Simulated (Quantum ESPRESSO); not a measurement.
# ZnS (F-43m): modes at Γ and the response to a field, part 2 of 3

Which modes does ZnS (F-43m) have at the zone centre?

Quantum ESPRESSO 7.5; DFT PBE, scalar-relativistic, plane waves, PseudoDojo norm-conserving pseudopotentials.

So far. Step 2 (A probe with smearing): A gap of 2.1 eV opens on this mesh, so the crystal is taken as an insulator; the start stands at 1.8 GPa. Step 4 (Ground state): The cell stands at -0.002 GPa, close enough for phonons.

The database entry behind the starting cell differs from later determinations by our own check (about 0.1 % short), so it need not match the best structure at ambient conditions.

## Step 5: Zone-centre response

At q = 0 one unit cell holds all displacements; symmetry groups them into irreducible representations that are solved one by one. The response to a field gives ε∞ and the Born charges, which polar modes need.

The input, ph.in:

```
phonons
&inputph
   prefix = 'x'
   outdir = './tmp'
   fildyn = 'g.dyn'
   tr2_ph = 1.0d-18
   epsil = .true.
/
0.000000000000 0.000000000000 0.000000000000
```

On the command line:

```
> OMP_NUM_THREADS=1 mpirun -n 8 ph.x -nk 8 -in ph.in > ph.out
```

What it wrote:

```text
[banners, grids, parts of the stress and lines that vanish by symmetry left out]
[banner, memory and clock lines left out]
Program PHONON v.7.5

     ./tmp/x.save/

     IMPORTANT: XC functional enforced from input :
     Exchange-correlation= PBE
                           (   1   4   3   4   0   0   0)
     Any further DFT definition will be discarded
     Please, verify this is what you really want

     G-vector sticks info

     Reading collected, re-writing distributed wavefunctions in ./tmp/

     Number and degeneracy of irreps per q-point
       N         xq(1)         xq(2)         xq(3)   N irreps
       1   0.000000000   0.000000000   0.000000000       2
        3   3

     Calculation of q =    0.0000000   0.0000000   0.0000000

     phonons

     bravais-lattice index     =            2
     lattice parameter (alat)  =      10.2953  a.u.
     unit-cell volume          =     272.8106 (a.u.)^3
     number of atoms/cell      =            2
     number of atomic types    =            2
     kinetic-energy cut-off    =      92.0000  Ry
     charge density cut-off    =     368.0000  Ry
     convergence threshold     =      1.0E-18
     beta                      =       0.7000
     number of iterations used =            4
     Exchange-correlation= PBE
                           (   1   4   3   4   0   0   0)

     celldm(1)=   10.29533  celldm(2)=    0.00000  celldm(3)=    0.00000
     celldm(4)=    0.00000  celldm(5)=    0.00000  celldm(6)=    0.00000

     crystal axes: (cart. coord. in units of alat)
               a(1) = ( -0.5000  0.0000  0.5000 )
               a(2) = (  0.0000  0.5000  0.5000 )
               a(3) = ( -0.5000  0.5000  0.0000 )

     reciprocal axes: (cart. coord. in units 2 pi/alat)
               b(1) = ( -1.0000 -1.0000  1.0000 )
               b(2) = (  1.0000  1.0000  1.0000 )
               b(3) = ( -1.0000  1.0000 -1.0000 )

     Atoms inside the unit cell:

     Cartesian axes

     site n.  atom      mass           positions (alat units)
        1  Zn     65.3800   tau(    1) = (   -0.25000    0.25000    0.25000  )
        2  S      32.0600   tau(    2) = (    0.00000    0.00000    0.00000  )

     Computing dynamical matrix for
                    q = (   0.0000000   0.0000000   0.0000000 )

     25 Sym.Ops. (with q -> -q+G )

     G cutoff =  988.0271  (  32647 G-vectors)     FFT grid: ( 45, 45, 45)
     number of k points=    72
                       cart. coord. in units 2pi/alat
        k(    1) = (   0.0000000   0.0000000   0.0000000), wk =   0.0011574
        k(    2) = (  -0.0833333   0.0833333  -0.0833333), wk =   0.0092593
        k(    3) = (  -0.1666667   0.1666667  -0.1666667), wk =   0.0092593
        [... further k-points left out ...]

     PseudoPot. # 1 for Zn read from file:
     ./pseudo/Zn.upf
     Pseudo is Norm-conserving + core correction, Zval = 20.0
     Using radial grid of 1326 points,  6 beta functions with:
                l(1) =   0
                l(2) =   0
                l(3) =   1
                l(4) =   1
                l(5) =   2
                l(6) =   2

     PseudoPot. # 2 for S  read from file:
     ./pseudo/S.upf
     Pseudo is Norm-conserving + core correction, Zval =  6.0
     Using radial grid of 1148 points,  6 beta functions with:
                l(1) =   0
                l(2) =   0
                l(3) =   1
                l(4) =   1
                l(5) =   2
                l(6) =   2

     Mode symmetry, T_d (-43m)  point group:

     Electric field:
     Dielectric constant
     Born effective charges as d Force / d E

     Atomic displacements:
     There are    2 irreducible representations

     Representation     1      3 modes -  To be done

     Representation     2      3 modes -  To be done

     Alpha used in Ewald sum =   2.8000

     Electric Fields Calculation

      iter #   1   av.it.:   8.7
      thresh= 1.000E-02 alpha_mix =  0.700 |ddv_scf|^2 =  6.154E-08

      iter #   2   av.it.:  18.0
      thresh= 2.481E-05 alpha_mix =  0.700 |ddv_scf|^2 =  8.302E-09

      iter #   3   av.it.:  17.0
      thresh= 9.112E-06 alpha_mix =  0.700 |ddv_scf|^2 =  2.855E-10

      iter #   4   av.it.:  17.1
      thresh= 1.690E-06 alpha_mix =  0.700 |ddv_scf|^2 =  7.006E-12

      iter #   5   av.it.:  17.7
      thresh= 2.647E-07 alpha_mix =  0.700 |ddv_scf|^2 =  1.641E-13

      iter #   6   av.it.:  18.1
      thresh= 4.050E-08 alpha_mix =  0.700 |ddv_scf|^2 =  2.182E-15

      iter #   7   av.it.:  17.6
      thresh= 4.672E-09 alpha_mix =  0.700 |ddv_scf|^2 =  1.284E-16

      iter #   8   av.it.:  17.4
      thresh= 1.133E-09 alpha_mix =  0.700 |ddv_scf|^2 =  1.795E-18

      iter #   9   av.it.:  18.0
      thresh= 1.340E-10 alpha_mix =  0.700 |ddv_scf|^2 =  3.031E-20

     End of electric fields calculation

          Dielectric constant in cartesian axis

          (       5.984000993       0.000000000       0.000000000 )
          (       0.000000000       5.984000993       0.000000000 )
          (       0.000000000       0.000000000       5.984000993 )

          Effective charges (d Force / dE) in cartesian axis without acoustic sum rule applied (asr)

           atom    1  Zn    Mean Z*:        2.03227
      Ex  (        2.03227        0.00000        0.00000 )
      Ey  (        0.00000        2.03227        0.00000 )
      Ez  (        0.00000        0.00000        2.03227 )
           atom    2  S     Mean Z*:       -2.03317
      Ex  (       -2.03317        0.00000       -0.00000 )
      Ey  (        0.00000       -2.03317       -0.00000 )
      Ez  (       -0.00000       -0.00000       -2.03317 )

          Effective charges Sum: Mean:       -0.00090
             -0.00090        0.00000       -0.00000
              0.00000       -0.00090        0.00000
             -0.00000        0.00000       -0.00090

          Effective charges (d Force / dE) in cartesian axis with asr applied:
           atom    1  Zn    Mean Z*:        2.03272
      E*x (        2.03272        0.00000        0.00000 )
      E*y (        0.00000        2.03272        0.00000 )
      E*z (        0.00000        0.00000        2.03272 )
           atom    2  S     Mean Z*:       -2.03272
      E*x (       -2.03272        0.00000       -0.00000 )
      E*y (        0.00000       -2.03272       -0.00000 )
      E*z (       -0.00000       -0.00000       -2.03272 )

     Representation #   1 modes #   1   2   3

     Self-consistent Calculation

      iter #   1   av.it.:   8.7
      thresh= 1.000E-02 alpha_mix =  0.700 |ddv_scf|^2 =  1.079E-07

      iter #   2   av.it.:  17.9
      thresh= 3.284E-05 alpha_mix =  0.700 |ddv_scf|^2 =  1.154E-08

      iter #   3   av.it.:  17.6
      thresh= 1.074E-05 alpha_mix =  0.700 |ddv_scf|^2 =  1.244E-10

      iter #   4   av.it.:  17.3
      thresh= 1.115E-06 alpha_mix =  0.700 |ddv_scf|^2 =  3.304E-13

      iter #   5   av.it.:  18.5
      thresh= 5.748E-08 alpha_mix =  0.700 |ddv_scf|^2 =  4.828E-15

[...]
End of self-consistent calculation

     Convergence has been achieved

     Representation #   2 modes #   4   5   6

     Self-consistent Calculation

[...]
iter #   3   av.it.:  18.5
      thresh= 7.879E-05 alpha_mix =  0.700 |ddv_scf|^2 =  2.626E-09

      iter #   4   av.it.:  18.4
      thresh= 5.124E-06 alpha_mix =  0.700 |ddv_scf|^2 =  1.932E-10

      iter #   5   av.it.:  18.7
      thresh= 1.390E-06 alpha_mix =  0.700 |ddv_scf|^2 =  2.167E-12

      iter #   6   av.it.:  18.6
      thresh= 1.472E-07 alpha_mix =  0.700 |ddv_scf|^2 =  2.561E-14

      iter #   7   av.it.:  18.0
      thresh= 1.600E-08 alpha_mix =  0.700 |ddv_scf|^2 =  1.616E-15

      iter #   8   av.it.:  18.6
      thresh= 4.020E-09 alpha_mix =  0.700 |ddv_scf|^2 =  1.261E-17

      iter #   9   av.it.:  18.6
      thresh= 3.552E-10 alpha_mix =  0.700 |ddv_scf|^2 =  3.886E-19

     End of self-consistent calculation

     Convergence has been achieved

     Number of q in the star =    1
     List of q in the star:
          1   0.000000000   0.000000000   0.000000000

          Dielectric constant in cartesian axis

          (       5.984000993       0.000000000       0.000000000 )
          (       0.000000000       5.984000993       0.000000000 )
          (       0.000000000       0.000000000       5.984000993 )

          Effective charges (d Force / dE) in cartesian axis without acoustic sum rule applied (asr)

           atom    1  Zn    Mean Z*:        2.03227
      Ex  (        2.03227        0.00000        0.00000 )
      Ey  (        0.00000        2.03227        0.00000 )
      Ez  (        0.00000        0.00000        2.03227 )
           atom    2  S     Mean Z*:       -2.03317
      Ex  (       -2.03317        0.00000       -0.00000 )
      Ey  (        0.00000       -2.03317       -0.00000 )
      Ez  (       -0.00000       -0.00000       -2.03317 )

          Effective charges Sum: Mean:       -0.00090
             -0.00090        0.00000       -0.00000
              0.00000       -0.00090        0.00000
             -0.00000        0.00000       -0.00090

          Effective charges (d Force / dE) in cartesian axis with asr applied:
           atom    1  Zn    Mean Z*:        2.03272
      E*x (        2.03272        0.00000        0.00000 )
      E*y (        0.00000        2.03272        0.00000 )
      E*z (        0.00000        0.00000        2.03272 )
           atom    2  S     Mean Z*:       -2.03272
      E*x (       -2.03272        0.00000       -0.00000 )
      E*y (        0.00000       -2.03272       -0.00000 )
      E*z (       -0.00000       -0.00000       -2.03272 )

     Diagonalizing the dynamical matrix

     q = (    0.000000000   0.000000000   0.000000000 )

 **************************************************************************
     freq (    1) =      -0.089892 [THz] =      -2.998474 [cm-1]
     freq (    2) =      -0.089892 [THz] =      -2.998474 [cm-1]
     freq (    3) =      -0.089892 [THz] =      -2.998474 [cm-1]
     freq (    4) =       7.779761 [THz] =     259.504890 [cm-1]
     freq (    5) =       7.779761 [THz] =     259.504890 [cm-1]
     freq (    6) =       7.779761 [THz] =     259.504890 [cm-1]
 **************************************************************************

     Mode symmetry, T_d (-43m)  point group:

     freq (   1-   3) =         -3.0  [cm-1]   --> T_2  G_15 P_4   I+R
     freq (   4-   6) =        259.5  [cm-1]   --> T_2  G_15 P_4   I+R
```

Elapsed: 5.2 min, on 8 MPI ranks of Arm Neoverse V2, shared host.

This step gave:

| Quantity | Value |
| --- | --- |
| miss of the charge sum rule | 9.00e-4 e |
| largest acoustic frequency at the zone centre before the sum rule | -3 cm⁻¹ |
| highest optical zone-centre mode (no LO-TO term) | 259.5 cm⁻¹ |
| lowest optical zone-centre mode | 259.5 cm⁻¹ |
| mean high-frequency dielectric constant | 5.984 |
| largest Born charge in size (third of the trace) | 2.033 e |

Born charge (rows field, columns displacement), before the sum rule (e), principal values of the symmetric part by kind of site:

```tsv
atom	atoms with these values	low	middle	high	mean
Zn1	1	2.03	2.03	2.03	2.03
S2	1	-2.03	-2.03	-2.03	-2.03
```

In full for S2:

```
-2.03  0.00  0.00
 0.00 -2.03  0.00
 0.00  0.00 -2.03
```

High-frequency dielectric tensor:

```
5.98 0.00 0.00
0.00 5.98 0.00
0.00 0.00 5.98
```

The acoustic modes at Γ come out as far as 3.0 cm⁻¹ from zero, where they should vanish, a small numerical error; the Born charges miss their sum rule by 9.0e-4 e, which is good.

## Step 6: Zone-centre analysis

A rigid shift of the crystal must cost nothing, but grids and finite bases break this; the acoustic sum rule is imposed before the matrix is diagonalised again. With Born charges the intensities follow, and the static dielectric tensor.

The input, dynmat.in:

```
&input
   fildyn = 'g.dyn'
   asr = 'simple'
   fileig = 'dynmat.eig'
   lperm = .true.
/
```

On the command line:

```
> dynmat.x -in dynmat.in > dynmat.out
```

What it wrote:

```text
[banner, memory and clock lines left out]
Program DYNMAT v.7.5

     Reading Dynamical Matrix from file g.dyn
     ...Force constants read
     ...epsilon and Z* read
     A direction for q was not specified:TO-LO splitting will be absent

     Polarizability (A^3 units)
     multiply by 0.375751 for Clausius-Mossotti correction
        16.033666    0.000000    0.000000
         0.000000   16.033666    0.000000
         0.000000    0.000000   16.033666

     IR activities are in (D/A)^2/amu units

# mode   [cm-1]    [THz]      IR
    1     -0.00   -0.0000    0.0000
    2      0.00    0.0000    0.0000
    3      0.00    0.0000    0.0000
    4    259.52    7.7802    4.4315
    5    259.52    7.7802    4.4315
    6    259.52    7.7802    4.4315

Electronic dielectric permittivity tensor (relative, adimensional)
         5.984001    0.000000    0.000000
         0.000000    5.984001    0.000000
         0.000000    0.000000    5.984001

 ... with zone-center polar mode contributions
         9.455416    0.000000    0.000000
         0.000000    9.455416    0.000000
         0.000000    0.000000    9.455416
```

Run time: 0.47 s. Hardware: 1 thread.

This step gave:

| Quantity | Value |
| --- | --- |
| mean static dielectric constant | 9.455 |

Unit eigenvectors of the mass-weighted matrix after the sum rule; no LO-TO term. Modes at Γ, with each element's share of the kinetic energy:

```tsv
mode	frequency (cm⁻¹)	symmetry	Zn %	S %
1	0.0	acoustic	67	33
2	0.0	acoustic	67	33
3	0.0	acoustic	67	33
4	259.5	T2	33	67
5	259.5	T2	33	67
6	259.5	T2	33	67
```

Displacements in mode 4 (259.5 cm⁻¹), the largest set to 1:
```
Zn1 -0.49  0.00  0.00
S2   1.00  0.00  0.00
```

Degenerate modes summed, no LO-TO term. Infrared lines, with heights relative to the strongest:

```tsv
position (cm⁻¹)	lines merged	label	IR intensity, relative
260	3	T2	100
```

Static dielectric tensor (ions relaxed, fixed cell):

```
9.46 0.00 0.00
0.00 9.46 0.00
0.00 0.00 9.46
```

The rule moves no optical mode by more than 0.1 cm⁻¹.

## Step 7: A frozen mode

The atoms are moved along one mode, by 0.015 Å at most in any Cartesian component, and the restoring forces give its frequency without the response code: a check of the response kernel of this functional.

The input, frozen.in:

```
&control
   calculation = 'scf'
   prefix = 'x'
   outdir = './tmp'
   pseudo_dir = './pseudo'
   tprnfor = .true.
/
&system
   ibrav = 2
   celldm(1) = 10.29533274
   nat = 2
   ntyp = 2
   ecutwfc = 92.0
   occupations = 'fixed'
   nbnd = 15
/
&electrons
   conv_thr = 1.0d-11
   mixing_beta = 0.7
   electron_maxstep = 100
/
ATOMIC_SPECIES
 Zn     65.3800  Zn.upf
 S      32.0600  S.upf
ATOMIC_POSITIONS crystal
 Zn     0.248649852   0.248649852   0.251350148
 S      0.002753276   0.002753276  -0.002753276
K_POINTS automatic
 12 12 12 0 0 0
```

On the command line:

```
> OMP_NUM_THREADS=1 mpirun -n 8 pw.x -nk 8 -in frozen.in > frozen.out
```

What it wrote:

```text
[banner, memory and clock lines left out]
Program PWSCF v.7.5

     G-vector sticks info

     bravais-lattice index     =            2
     lattice parameter (alat)  =      10.2953  a.u.
     unit-cell volume          =     272.8106 (a.u.)^3
     number of atoms/cell      =            2
     number of atomic types    =            2
     number of electrons       =        26.00
     number of Kohn-Sham states=           15
     kinetic-energy cutoff     =      92.0000  Ry
     charge density cutoff     =     368.0000  Ry
     scf convergence threshold =      1.0E-11
     mixing beta               =       0.7000
     number of iterations used =            8  plain     mixing
     Exchange-correlation= PBE
                           (   1   4   3   4   0   0   0)

     celldm(1)=  10.295333  celldm(2)=   0.000000  celldm(3)=   0.000000
     celldm(4)=   0.000000  celldm(5)=   0.000000  celldm(6)=   0.000000

     crystal axes: (cart. coord. in units of alat)
               a(1) = (  -0.500000   0.000000   0.500000 )
               a(2) = (   0.000000   0.500000   0.500000 )
               a(3) = (  -0.500000   0.500000   0.000000 )

     reciprocal axes: (cart. coord. in units 2 pi/alat)
               b(1) = ( -1.000000 -1.000000  1.000000 )
               b(2) = (  1.000000  1.000000  1.000000 )
               b(3) = ( -1.000000  1.000000 -1.000000 )

     PseudoPot. # 1 for Zn read from file:
     ./pseudo/Zn.upf
     Pseudo is Norm-conserving + core correction, Zval = 20.0
     Using radial grid of 1326 points,  6 beta functions with:
                l(1) =   0
                l(2) =   0
                l(3) =   1
                l(4) =   1
                l(5) =   2
                l(6) =   2

     PseudoPot. # 2 for S  read from file:
     ./pseudo/S.upf
     Pseudo is Norm-conserving + core correction, Zval =  6.0
     Using radial grid of 1148 points,  6 beta functions with:
                l(1) =   0
                l(2) =   0
                l(3) =   1
                l(4) =   1
                l(5) =   2
                l(6) =   2

     atomic species   valence    mass     pseudopotential
     Zn               20.00    65.38000     Zn( 1.00)
     S                 6.00    32.06000     S ( 1.00)

      4 Sym. Ops. (no inversion) found

   Cartesian axes

     site n.     atom                  positions (alat units)
         1        Zn     tau(   1) = (  -0.2500000   0.2500000   0.2486499  )
         2        S      tau(   2) = (   0.0000000   0.0000000   0.0027533  )

     number of k points=   280

     Number of k-points >= 100: set verbosity='high' to print them.

     Dense  grid:    32647 G-vectors     FFT dimensions: (  45,  45,  45)

     Initial potential from superposition of free atoms

     starting charge      25.9998, renormalised to      26.0000
     Starting wfcs are   14 randomized atomic wfcs +    1 random wfcs

     per-process dynamical memory:    57.9 Mb

     Self-consistent Calculation

     iteration #  1     ecut=    92.00 Ry     beta= 0.70
     Davidson diagonalization with overlap
     ethr =  1.00E-02,  avg # of iterations =  4.8

     Threshold (ethr) on eigenvalues was too large:
     Diagonalizing with lowered threshold

     Davidson diagonalization with overlap
     ethr =  3.93E-04,  avg # of iterations =  1.7

     total energy              =    -440.17222841 Ry
     estimated scf accuracy    <       0.09937363 Ry

     iteration #  2     ecut=    92.00 Ry     beta= 0.70
     Davidson diagonalization with overlap
     ethr =  3.82E-04,  avg # of iterations =  2.2

     total energy              =    -440.20140454 Ry
     estimated scf accuracy    <       0.04687483 Ry

     iteration #  3     ecut=    92.00 Ry     beta= 0.70
     Davidson diagonalization with overlap
     ethr =  1.80E-04,  avg # of iterations =  2.0

     total energy              =    -440.21106700 Ry
     estimated scf accuracy    <       0.00053616 Ry

     iteration #  4     ecut=    92.00 Ry     beta= 0.70
     Davidson diagonalization with overlap
     c_bands:  1 eigenvalues not converged
     ethr =  2.06E-06,  avg # of iterations =  4.6

     total energy              =    -440.21115176 Ry
     estimated scf accuracy    <       0.00004722 Ry

     iteration #  5     ecut=    92.00 Ry     beta= 0.70
     Davidson diagonalization with overlap
     ethr =  1.82E-07,  avg # of iterations =  2.0

     total energy              =    -440.21115682 Ry
     estimated scf accuracy    <       0.00000236 Ry

     iteration #  6     ecut=    92.00 Ry     beta= 0.70
     Davidson diagonalization with overlap
     ethr =  9.09E-09,  avg # of iterations =  2.1

     total energy              =    -440.21115772 Ry
     estimated scf accuracy    <       0.00000013 Ry

     iteration #  7     ecut=    92.00 Ry     beta= 0.70
     Davidson diagonalization with overlap
     ethr =  4.81E-10,  avg # of iterations =  2.3

     total energy              =    -440.21115776 Ry
     estimated scf accuracy    <          5.6E-09 Ry

     iteration #  8     ecut=    92.00 Ry     beta= 0.70
     Davidson diagonalization with overlap
     ethr =  2.14E-11,  avg # of iterations =  3.1

     total energy              =    -440.21115776 Ry
     estimated scf accuracy    <          4.3E-09 Ry

     iteration #  9     ecut=    92.00 Ry     beta= 0.70
     Davidson diagonalization with overlap
     ethr =  1.64E-11,  avg # of iterations =  2.0

     total energy              =    -440.21115776 Ry
     estimated scf accuracy    <          4.6E-11 Ry

     iteration # 10     ecut=    92.00 Ry     beta= 0.70
     Davidson diagonalization with overlap
     ethr =  1.78E-13,  avg # of iterations =  2.7

     End of self-consistent calculation

     Number of k-points >= 100: set verbosity='high' to print the bands.

     highest occupied, lowest unoccupied level (ev):     6.9733    8.9621

!    total energy              =    -440.21115776 Ry
     estimated scf accuracy    <          2.8E-12 Ry

     The total energy is the sum of the following terms:
     one-electron contribution =    -361.89589107 Ry
     hartree contribution      =     185.78978514 Ry
     xc contribution           =     -51.24834246 Ry
     ewald contribution        =    -212.85670937 Ry

     convergence has been achieved in  10 iterations

     Forces acting on atoms (cartesian axes, Ry/au):

     atom    1 type  1   force =     0.00000000    0.00000000    0.00463062
     atom    2 type  2   force =     0.00000000    0.00000000   -0.00463062

     Total force =     0.006549     Total SCF correction =     0.000000

     XML data file, charge density, pseudopotentials, collected wavefunctions
```

Elapsed: 36 s, on 8 MPI ranks.

This step gave:

- gap on the k-mesh: 1.989 eV
- frequency from the forces: 259.5 cm⁻¹
- frequency from linear response: 259.5 cm⁻¹

The forces give 259.5 cm⁻¹ against 259.5 cm⁻¹ from linear response after the sum rule.

(Part 2 of 3 ends here.)

[Host names and launcher messages were left out of these logs when they were recorded.]

[Logs are printed without paths, hosts, clocks, repeated set-up lines and the standing remarks that a program may print on its own settings, such as how far it seeks lower states.]

[Hosts, paths, dates, database ids (printed as entryN), source tags and the programs' standing remarks are cut or masked in the printed files.]
